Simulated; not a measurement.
# Magnetic state of GdS from several starts

Aim: find out whether GdS carries moments, and which collinear order costs least.

Method: PBEsol with U = 6 eV on Gd f; plane-wave spin-polarised DFT, collinear, default PAW files, self-consistent single point.

## (1) The starting structure

The structure is cubic, space group Fm-3m (No. 225). Conventional cell: a = 5.591 Å, b = 5.591 Å, c = 5.591 Å, α = 90.00°, β = 90.00°, γ = 90.00°. Gd has 6 S at 2.80 Å nearest. Nearest to S lie 6 Gd at 2.80 Å. Farther neighbours and most contacts between anions are not listed.

## (2) Order 1, typed as ferro +

The first start has every moment pointing the same way.

input.yaml reads:

```yaml
crystal:
  lattice:
    - [0.0, 2.7955983963, 2.7955983963]
    - [2.7955983963, 0.0, 2.7955983963]
    - [2.7955983963, 2.7955983963, 0.0]
  atoms:
    - { symbol: Gd, position: [0.0, 0.0, 0.0], spin: 7.0 }
    - { symbol: S, position: [0.5, 0.5, 0.5] }
magnetization:
  spin_polarized: true
kpoints:
  mp_grid: { grid: [8, 8, 8] }
hamiltonian:
  xc: pbesol
  hubbard:
    sites: [{ species: Gd, l: f, u_eff: 6.0 }]
    projectors: ortho-atomic
scf:
  occupations: { method: fermi_dirac, width: 0.05 }
  lower_state_search: "off"
checkpoint:
  write: ground.run
  compress: false
  write_wavefunctions: false
  write_every: 100000
```

The run is started by

```bash
dft run input.yaml --threads 4 --pin off --max-ram 8192MiB --backend cpu --events-out ev --progress --plain --runs-dir out
```

Numbers of over 12 decimals in the logs are rounded to 6 here.

The log of the run:

```text
Engine: dft, aarch64-unknown-linux-gnu
Pseudopotentials: kind: paw
Pseudopotential: Gd, paw, valence charge 18, recommended cutoff 420 eV (normal), Gd.paw
Pseudopotential: S, paw, valence charge 6, recommended cutoff 420 eV (normal), S.paw
Functional definition: PBEsol
  exchange = pbesol_x
  correlation = pbesol_c
Crystal: 2 atoms, lattice volume = 43.697 Å³
Basis set: ecut = 420 eV, 869 PW (Γ)
Bands: 20, of which v1, the nominal top of the filled ones, is band 12 counted from 1 (11 counted from 0)
Symmetry: 48 space group operations
Space group: Fm-3m (ITA 225), of the structure as read, at distance tolerance 3.5e-5 Å
Magnetic group: BNS 225.116 (UNI 1618), of the structure as read, at distance tolerance 3.5e-5 Å
k-points: 29 of 512
Non-local potential: Gd, projectors of the file, l = 0: 3, l = 1: 2, l = 2: 2, l = 3: 3
Non-local potential: S, projectors of the file, l = 0: 2, l = 1: 2, l = 2: 2
PAW form: soft (Blöchl's): semilocal exchange-correlation on the pseudo side does not see the compensation charge
PAW frozen core: Gd, regenerated for the run's functional, and the local potential with it (the file was generated under x = pbe(κ = 0.804, μ = 0.219515), c = pbe(β = 0.066725))
PAW frozen core: S, regenerated for the run's functional, and the local potential with it (the file was generated under x = pbe(κ = 0.804, μ = 0.219515), c = pbe(β = 0.066725))
PAW one-centre angular grid: Gd, 590 points (default); XC on 64 Gauss nodes
PAW one-centre angular grid: S, 110 points (default); XC on 64 Gauss nodes
Initial density: superposition of atomic densities (chi_scale 0.1, normalization cell, long waves kept (reshape's long-wave potential 0.00 eV rms))
Starting moments: Σ|m| = 7 μB on 1 of 2 sites
Initial wavefunctions: pseudopotential atomic-orbital guess
Functional: x = pbesol(κ = 0.804, μ = 0.123457), c = pbesol(β = 0.046)
iter 1 solved again at ethr=1.64e-3 eV; its pass at ethr=3.10e-3 eV (dr2=3.94e-1 eV) is discarded
SCF iter   1: F=—  HF=-10113.854302 eV  |F-HF|=—  |Δ(HF+E_count)|=         —  Δρ=2.53e-1 (↑2.14e-1 ↓2.53e-1)  dr2=4.00e-1  dr2_m=2.18e1  M=7.557 μB ∫|m|=7.697 μB  β_m=1.00  ethr=1.64e-3  ⟨swp⟩=1.1  Hψ=14447  notcnv=0
automatic band count: the SCF goes on with 24 bands, as 20 were too few: the levels above may hold too much charge
preconditioner: auto → Kerker (q_TF=auto, 2.469 Å⁻¹)  [metal: Δε(μ)=0.008 eV  Ē_g=15.329 eV  σ=0.050 eV  W_gap=0.04  n_scr=14 (ndim 8)  ℏωp=26.3 eV  f_vac=0.000  D(μ)=0.84/eV (n_scr^D=0)]
spin=Collinear: Kerker preconditioning applied to the charge; magnetization (m = ρ↑ − ρ↓) channel mixes plain (no charge-response kernel on spin).
SCF iter   2: F=—  HF=-10110.339882 eV  |F-HF|=—  |Δ(HF+E_count)|=    3.51e0  Δρ=2.91e-2 (↑1.12e-2 ↓2.91e-2)  dr2=1.87e-1  dr2_m=9.87e-2  M=7.305 μB ∫|m|=7.447 μB  β_m=0.30  ethr=1.64e-3  ⟨swp⟩=2.8  Hψ=3092  notcnv=0
SCF iter   3: F=—  HF=-10113.976573 eV  |F-HF|=—  |Δ(HF+E_count)|=    3.64e0  Δρ=1.51e-2 (↑1.40e-2 ↓1.51e-2)  dr2=5.66e-3  dr2_m=8.27e-2  M=7.286 μB ∫|m|=7.408 μB  β_m=0.30  ethr=7.78e-4  ⟨swp⟩=2.2  Hψ=2992  notcnv=0  defer=92
SCF iter   4: F=—  HF=-10115.495475 eV  |F-HF|=—  |Δ(HF+E_count)|=    1.52e0  Δρ=9.59e-3 (↑9.20e-3 ↓9.59e-3)  dr2=2.85e-3  dr2_m=3.47e-2  M=7.276 μB ∫|m|=7.386 μB  β_m=0.30  ethr=2.36e-5  ⟨swp⟩=2.5  Hψ=2871  notcnv=0  defer=109
SCF iter   5: F=—  HF=-10116.207961 eV  |F-HF|=—  |Δ(HF+E_count)|=   7.12e-1  Δρ=6.35e-3 (↑5.56e-3 ↓6.35e-3)  dr2=1.57e-3  dr2_m=1.40e-2  M=7.267 μB ∫|m|=7.369 μB  β_m=0.30  ethr=1.19e-5  ⟨swp⟩=2.5  Hψ=2809  notcnv=0  defer=109
SCF iter   6: F=—  HF=-10116.556289 eV  |F-HF|=—  |Δ(HF+E_count)|=   3.48e-1  Δρ=5.78e-3 (↑5.78e-3 ↓3.52e-3)  dr2=1.36e-3  dr2_m=8.58e-3  M=7.260 μB ∫|m|=7.355 μB  β_m=0.30  ethr=6.56e-6  ⟨swp⟩=2.0  Hψ=2597  notcnv=0  defer=109
SCF iter   7: F=—  HF=-10116.723138 eV  |F-HF|=—  |Δ(HF+E_count)|=   1.67e-1  Δρ=3.42e-3 (↑3.42e-3 ↓2.48e-3)  dr2=2.90e-4  dr2_m=3.44e-3  M=7.255 μB ∫|m|=7.345 μB  β_m=0.30  ethr=5.66e-6  ⟨swp⟩=2.5  Hψ=2678  notcnv=0  defer=109
SCF iter   8: F=—  HF=-10116.806209 eV  |F-HF|=—  |Δ(HF+E_count)|=   8.31e-2  Δρ=2.00e-3 (↑1.65e-3 ↓2.00e-3)  dr2=1.86e-4  dr2_m=1.30e-3  M=7.252 μB ∫|m|=7.337 μB  β_m=0.30  ethr=1.21e-6  ⟨swp⟩=2.6  Hψ=2508  notcnv=0  defer=109
SCF iter   9: F=—  HF=-10116.847312 eV  |F-HF|=—  |Δ(HF+E_count)|=   4.11e-2  Δρ=1.35e-3 (↑1.35e-3 ↓1.29e-3)  dr2=2.34e-6  dr2_m=6.95e-4  M=7.248 μB ∫|m|=7.331 μB  β_m=0.30  ethr=7.74e-7  ⟨swp⟩=2.0  Hψ=1986  notcnv=0  defer=109
SCF iter  10: F=—  HF=-10116.868112 eV  |F-HF|=—  |Δ(HF+E_count)|=   2.08e-2  Δρ=9.30e-4 (↑9.30e-4 ↓9.11e-4)  dr2=1.17e-6  dr2_m=3.39e-4  M=7.246 μB ∫|m|=7.326 μB  β_m=0.30  ethr=9.74e-9  ⟨swp⟩=3.1  Hψ=2931  notcnv=0  defer=109
SCF iter  11: F=—  HF=-10116.878539 eV  |F-HF|=—  |Δ(HF+E_count)|=   1.04e-2  Δρ=6.87e-4 (↑6.22e-4 ↓6.87e-4)  dr2=3.16e-5  dr2_m=1.63e-4  M=7.244 μB ∫|m|=7.322 μB  β_m=0.30  ethr=4.86e-9  ⟨swp⟩=3.1  Hψ=2950  notcnv=0  defer=109
SCF iter  12: F=—  HF=-10116.883747 eV  |F-HF|=—  |Δ(HF+E_count)|=   5.21e-3  Δρ=5.01e-4 (↑4.85e-4 ↓5.01e-4)  dr2=2.48e-7  dr2_m=9.71e-5  M=7.243 μB ∫|m|=7.319 μB  β_m=0.30  ethr=4.86e-9  ⟨swp⟩=3.1  Hψ=2642  notcnv=0  defer=109
SCF iter  13: F=—  HF=-10116.886427 eV  |F-HF|=—  |Δ(HF+E_count)|=   2.68e-3  Δρ=4.13e-4 (↑4.13e-4 ↓3.88e-4)  dr2=1.33e-5  dr2_m=5.96e-5  M=7.242 μB ∫|m|=7.317 μB  β_m=0.30  ethr=4.17e-10  ⟨swp⟩=4.1  Hψ=3683  notcnv=0
Mixer restart at iter 13: flushing history
spin-set hold released at iteration 13 (site moments contracting): the magnetisation degrees of freedom join the quasi-Newton model from the next iteration; the mixer history was flushed
SCF iter  14: F=—  HF=-10116.887712 eV  |F-HF|=—  |Δ(HF+E_count)|=   1.28e-3  Δρ=2.95e-4 (↑2.95e-4 ↓2.92e-4)  dr2=1.78e-6  dr2_m=3.37e-5  M=7.241 μB ∫|m|=7.315 μB  β_m=0.62  ethr=1.03e-9  ⟨swp⟩=3.6  Hψ=3051  notcnv=0  defer=110
SCF iter  15: F=—  HF=-10116.889024 eV  |F-HF|=—  |Δ(HF+E_count)|=   1.31e-3  Δρ=8.18e-5 (↑5.71e-5 ↓8.18e-5)  dr2=4.45e-7  dr2_m=1.82e-6  M=7.238 μB ∫|m|=7.310 μB  β_m=0.59  ethr=1.03e-9  ⟨swp⟩=3.4  Hψ=3028  notcnv=0  defer=110
SCF iter  16: F=—  HF=-10116.889027 eV  |F-HF|=—  |Δ(HF+E_count)|=   2.96e-6  Δρ=5.18e-5 (↑5.18e-5 ↓3.72e-5)  dr2=4.10e-7  dr2_m=7.47e-7  M=7.238 μB ∫|m|=7.309 μB  β_m=0.74  ethr=1.03e-9  ⟨swp⟩=2.7  Hψ=2235  notcnv=0  defer=110
SCF iter  17: F=—  HF=-10116.889028 eV  |F-HF|=—  |Δ(HF+E_count)|=   9.30e-7  Δρ=1.64e-5 (↑1.33e-5 ↓1.64e-5)  dr2=3.84e-8  dr2_m=8.15e-8  M=7.237 μB ∫|m|=7.308 μB  β_m=0.86  ethr=4.17e-10  ⟨swp⟩=1.0  Hψ=3623  notcnv=0
SCF iter  18: F=-10116.889028 eV  HF=-10116.889028 eV  |F-HF|=8.22e-9  |Δ(HF+E_count)|=   2.12e-7  Δρ=3.69e-6 (↑3.19e-6 ↓3.69e-6)  dr2=6.99e-9  dr2_m=3.71e-9  M=7.237 μB ∫|m|=7.308 μB  ethr=1.60e-10  ⟨swp⟩=3.0  Hψ=2751  notcnv=0
SCF 1 converged in 18 iterations: F = -10116.889028 eV  dr2 = 6.99e-9
  greatest PAW one-centre occupation: 0.998 electrons in one spin orbital (limit 2), on the Gd atom at site 0 (counted from 0), in its partial waves of l = 0
SCF converged after 18 iterations
Magnetization: 7.2370 μB (15.6185 up, 8.3815 down)
Absolute magnetization: 7.3079 μB (∫|ρ↑−ρ↓|, with the PAW one-centre terms)
Spin contamination: 0.0092 ħ² per cell (⟨S²⟩ above its minimum at these occupations)
Per-site moments (μB) at R_I (Å): [(7.055073, 1.153184), (-0.031151, 1.153184)]
Free energy (F): -10116.889028 eV
Harris-Foulkes:  -10116.889028 eV  (|F-HF|=8.22e-9)
Internal energy: -10116.880747 eV  (E = F + TS)
E sigma→0 (E₀):  -10116.884887 eV
Entropy (-TS):   -0.008281 eV (-4.141 meV/atom)
Fermi energy:    13.714041 eV
--- Per-component energies (eV) ---
  E_band       = -15.278754
  E_kinetic    = 515.347952
  E_local      = -2147.147092  (includes V_loc(G=0)·N_el)
  E_nonlocal   = 315.614400
  E_hartree    = 886.725954
  E_xc         = -330.838098
  E_vxc        = -343.844863  (∫ρ·V_xc dr)
  E_hubbard    = 0.136846  (on-site DFT+U / exact-exchange correction)
  E_vhub       = -20.820391  (the Hubbard potential's part of the band-sum identity)
  E_paw        = -6928.915329  (= ΣΔE_a)
  E_vpaw       = -107.883434  (= ΣTr[D̂ρ^β])
  E_aug_tail   = 0.000002  (compensation charges beyond the density's cutoff)
  E_ewald      = -2428.528503
  E_core_change = 0.723120  (= ΣΔE_core)
  E_smearing   = -0.008281  (= −TS)
  E_closure    = 0.000000  (closes the sum)
  Σ components = -10116.889028   (vs F -10116.889028, Δ=0.00e0)
Occupation matrices written to <dir>
```

Elapsed: 2.5 s, on 4 threads of Arm Neoverse V1, shared host; peak memory 0.34 GiB; 7.9 s of CPU time.

Site moment by atom:

```tsv
atom	site moment (μB)
Gd1	7.06
S2	-0.03
```

The run ends ferromagnetic, with moments up to 7.06 μB.

## (3) Start 2: antiferro q=(0,1/2,1/2) +−

Wavevectors q are in fractions of the reciprocal vectors of the first cell as typed.

Opposed moments come next; the k mesh has the same density, so that energies compare.

The cell is doubled to 4 atoms to hold this order.

input.yaml, the sections that differ from step 2:

```yaml
crystal:
  lattice:
    - [0.0, 2.7955983963, 2.7955983963]
    - [5.5911967926, 0.0, 5.5911967926]
    - [5.5911967926, 2.7955983963, 2.7955983963]
  atoms:
    - { symbol: Gd, position: [0.0, 0.0, 0.0], spin: 7.0 }
    - { symbol: Gd, position: [0.0, 0.5, 0.0], spin: -7.0 }
    - { symbol: S, position: [0.5, 0.0, 0.5] }
    - { symbol: S, position: [0.5, 0.5, 0.5] }
kpoints:
  mp_grid: { grid: [8, 4, 8] }
# magnetization, hamiltonian, scf, checkpoint: as in step 2
```

The log of the run:

```text
[...]
Crystal: 4 atoms, lattice volume = 87.395 Å³
Basis set: ecut = 420 eV, 1715 PW (Γ)
Bands: 38, of which v1, the nominal top of the filled ones, is band 24 counted from 1 (23 counted from 0)
Symmetry: 16 space group operations
[...]
k-points: 39 of 256
[...]
Starting moments: Σ|m| = 14 μB on 2 of 4 sites
Starting magnetic order: antiferromagnet; a translation exchanges its spin sublattices: spin-degenerate at every k-point
[...]
SCF iter  14: F=-20233.779484 eV  HF=-20233.779484 eV  |F-HF|=1.56e-9  |Δ(HF+E_count)|=   6.92e-8  Δρ=6.16e-7 (↑6.16e-7 ↓6.16e-7)  dr2=8.43e-10  dr2_m=1.65e-10  M=0.000 μB ∫|m|=14.438 μB  ethr=1.33e-10  ⟨swp⟩=3.1  Hψ=3099  notcnv=0
SCF 1 converged in 14 iterations: F = -20233.779484 eV  dr2 = 8.43e-10
[...]
SCF converged after 14 iterations
Magnetization: 0.0000 μB (24.0000 up, 24.0000 down)
Absolute magnetization: 14.4378 μB (∫|ρ↑−ρ↓|, with the PAW one-centre terms)
[...]
Per-site moments (μB) at R_I (Å): [(7.036110, 1.153184), (-7.036110, 1.153184), (0.012453, 1.153184), (-0.012453, 1.153184)]
Free energy (F): -20233.779484 eV
[...]
Internal energy: -20233.762168 eV  (E = F + TS)
E sigma→0 (E₀):  -20233.770826 eV
Entropy (-TS):   -0.017316 eV (-4.329 meV/atom)
Fermi energy:    13.722661 eV
[...]
Occupation matrices written to <dir>
```

Elapsed: 3.9 s, on 4 threads; peak memory 0.58 GiB.

Site moment by atom:

```tsv
atom	site moment (μB)
Gd1	7.04
Gd2	-7.04
S3	0.01
S4	-0.01
```

The run ends antiferromagnetic, with moments up to 7.04 μB, 0.357 meV an atom below the first run in free energy.

## (4) Start 3: antiferro q=(0,0,1/2) +−

The density is converged from the given moments; the state reached depends on that start.

This order needs a doubled cell of 4 atoms.

This run holds the same structure in another cell (b 7.907 → 3.954 Å, c 6.848 → 7.907 Å, α 30.0 → 60.0°, β 54.7 → 60.0°).

input.yaml, the sections that differ from step 3:

```yaml
crystal:
  lattice:
    - [0.0, 2.7955983963, 2.7955983963]
    - [2.7955983963, 0.0, 2.7955983963]
    - [5.5911967926, 5.5911967926, 0.0]
  atoms:
    - { symbol: Gd, position: [0.0, 0.0, 0.0], spin: 7.0 }
    - { symbol: Gd, position: [0.0, 0.0, 0.5], spin: -7.0 }
    - { symbol: S, position: [0.5, 0.5, 0.25] }
    - { symbol: S, position: [0.5, 0.5, 0.75] }
kpoints:
  mp_grid: { grid: [8, 8, 4] }
# magnetization, hamiltonian, scf, checkpoint: as in step 3
```

The log of the run:

```text
[...]
Crystal: 4 atoms, lattice volume = 87.395 Å³
Basis set: ecut = 420 eV, 1731 PW (Γ)
Bands: 38, of which v1, the nominal top of the filled ones, is band 24 counted from 1 (23 counted from 0)
Symmetry: 12 space group operations
[...]
k-points: 35 of 256
[...]
Starting moments: Σ|m| = 14 μB on 2 of 4 sites
[...]
Per-site moments (μB) at R_I (Å): [(7.071424, 1.153184), (-7.071424, 1.153184), (-3.8896065616835417e-16, 1.153184), (4.458610467211216e-16, 1.153184)]
Free energy (F): -20233.815990 eV
[...]
Internal energy: -20233.799238 eV  (E = F + TS)
E sigma→0 (E₀):  -20233.807614 eV
Entropy (-TS):   -0.016752 eV (-4.188 meV/atom)
Fermi energy:    13.717331 eV
[...]
Occupation matrices written to <dir>
[key lines of the parts left out:]
SCF converged after 16 iterations
Magnetization: 0.0000 μB (24.0000 up, 24.0000 down)
```

Wall time 4.3 s (4 threads); peak memory 0.54 GiB.

Site moment by atom:

```tsv
atom	site moment (μB)
Gd1	7.07
Gd2	-7.07
S3	0.00
S4	0.00
```

The run ends antiferromagnetic, with moments up to 7.07 μB, 9.48 meV an atom below the first run in free energy.

## (5) Energies of the orders

Lowest of the starts tried; no proof of the ground state. Ranking, by row:

```tsv
typed order	final state	order kept	energy over the lowest (meV an atom)	energy (meV a magnetic atom)	largest moment (μB)	net moment (μB a cell)	atoms
antiferro q=(0,0,1/2) +-	antiferromagnetic	yes	0	0	7.071	0	4
antiferro q=(0,1/2,1/2) +-	antiferromagnetic	yes	9.126	18.25	7.036	0	4
ferro +	ferromagnetic	yes	9.484	18.97	7.055	7.237	2
```

## (6) Against a Heisenberg model

Couplings from a run on the lowest state (constrained moments), the nearest shells, then any above a tenth of the largest J:

```tsv
pair	distance (Å)	mean J (meV)	range within the shell (meV)
Gd–Gd	3.95	-0.724	0.046
Gd–Gd	5.59	-1.44	0
Gd–Gd	6.85	0.295	0.14
Gd–Gd	7.91	0.0227	0.029
Gd–Gd	8.84	0.181	0
Gd–Gd	9.68	-0.100	0.054
Gd–Gd	10.46	-0.0337	0.081
```

With E = −Σ J e·e over ordered pairs, summed pair by pair out to 11.18 Å, the orders cost (meV a magnetic atom):

```tsv
typed order	self-consistent	from the couplings
antiferro q=(0,0,1/2) +-	0.0	0.0
antiferro q=(0,1/2,1/2) +-	18.3	18.2
ferro +	19.0	16.8
```

## (7) Outcome

| Property | Result |
| --- | --- |
| lowest state found | antiferromagnetic (typed antiferro q=(0,0,1/2) +−) |
| largest site moment in that state | 7.07 μB |
| net moment a cell in that state | 0 μB |
| next state | antiferromagnetic, 18.3 meV a magnetic atom higher |

What this shows: Of the runs that finished, the antiferromagnetic state from the start «antiferro q=(0,0,1/2) +−» lies lowest, with moments up to 7.07 μB, 18 meV a magnetic atom below the next, another antiferromagnetic state. The moments on Gd change by no more than 1 % between the orders, so they keep their size. A coupling run on the lowest state with moments reads a negative rotation (-8.5 meV a cell at q = (0.00, -0.50, 0.00) of its cell, a point of a coarse mesh), so another order, collinear or not, may lie lower; for orders in the ranking the self-consistent energies outweigh this reading. The couplings rank the orders otherwise than the self-consistent runs; why was not tested.

Caveats: Only free energies at a smearing of 0.05 eV are compared; with states at the Fermi level the differences shift at zero width. Only 3 distinct collinear end states were compared; further patterns, canted and longer-period orders are not in the ranking. The cell is a computed entry of a database, at its computed volume; whether it is the phase that this substance takes at low temperature was not checked, so the results belong to this structure alone. The program's own search for lower states was off in the run that this rests on. The 4f shell is half filled, so it carries no orbital moment to first order.

[Logs and program files are shortened in this print: banners, set-up blocks, solver, clock and traceback lines can be left out without a mark of their own.]

[Logs are printed without paths, hosts, clocks, repeated set-up lines and the standing remarks that a program may print on its own settings, such as how far it seeks lower states.]

[Hosts, paths, dates, database ids (printed as entryN), source tags and the programs' standing remarks are cut or masked in the printed files.]

[Where a cell is said to come from a database of computed structures, the database is the Materials Project.]
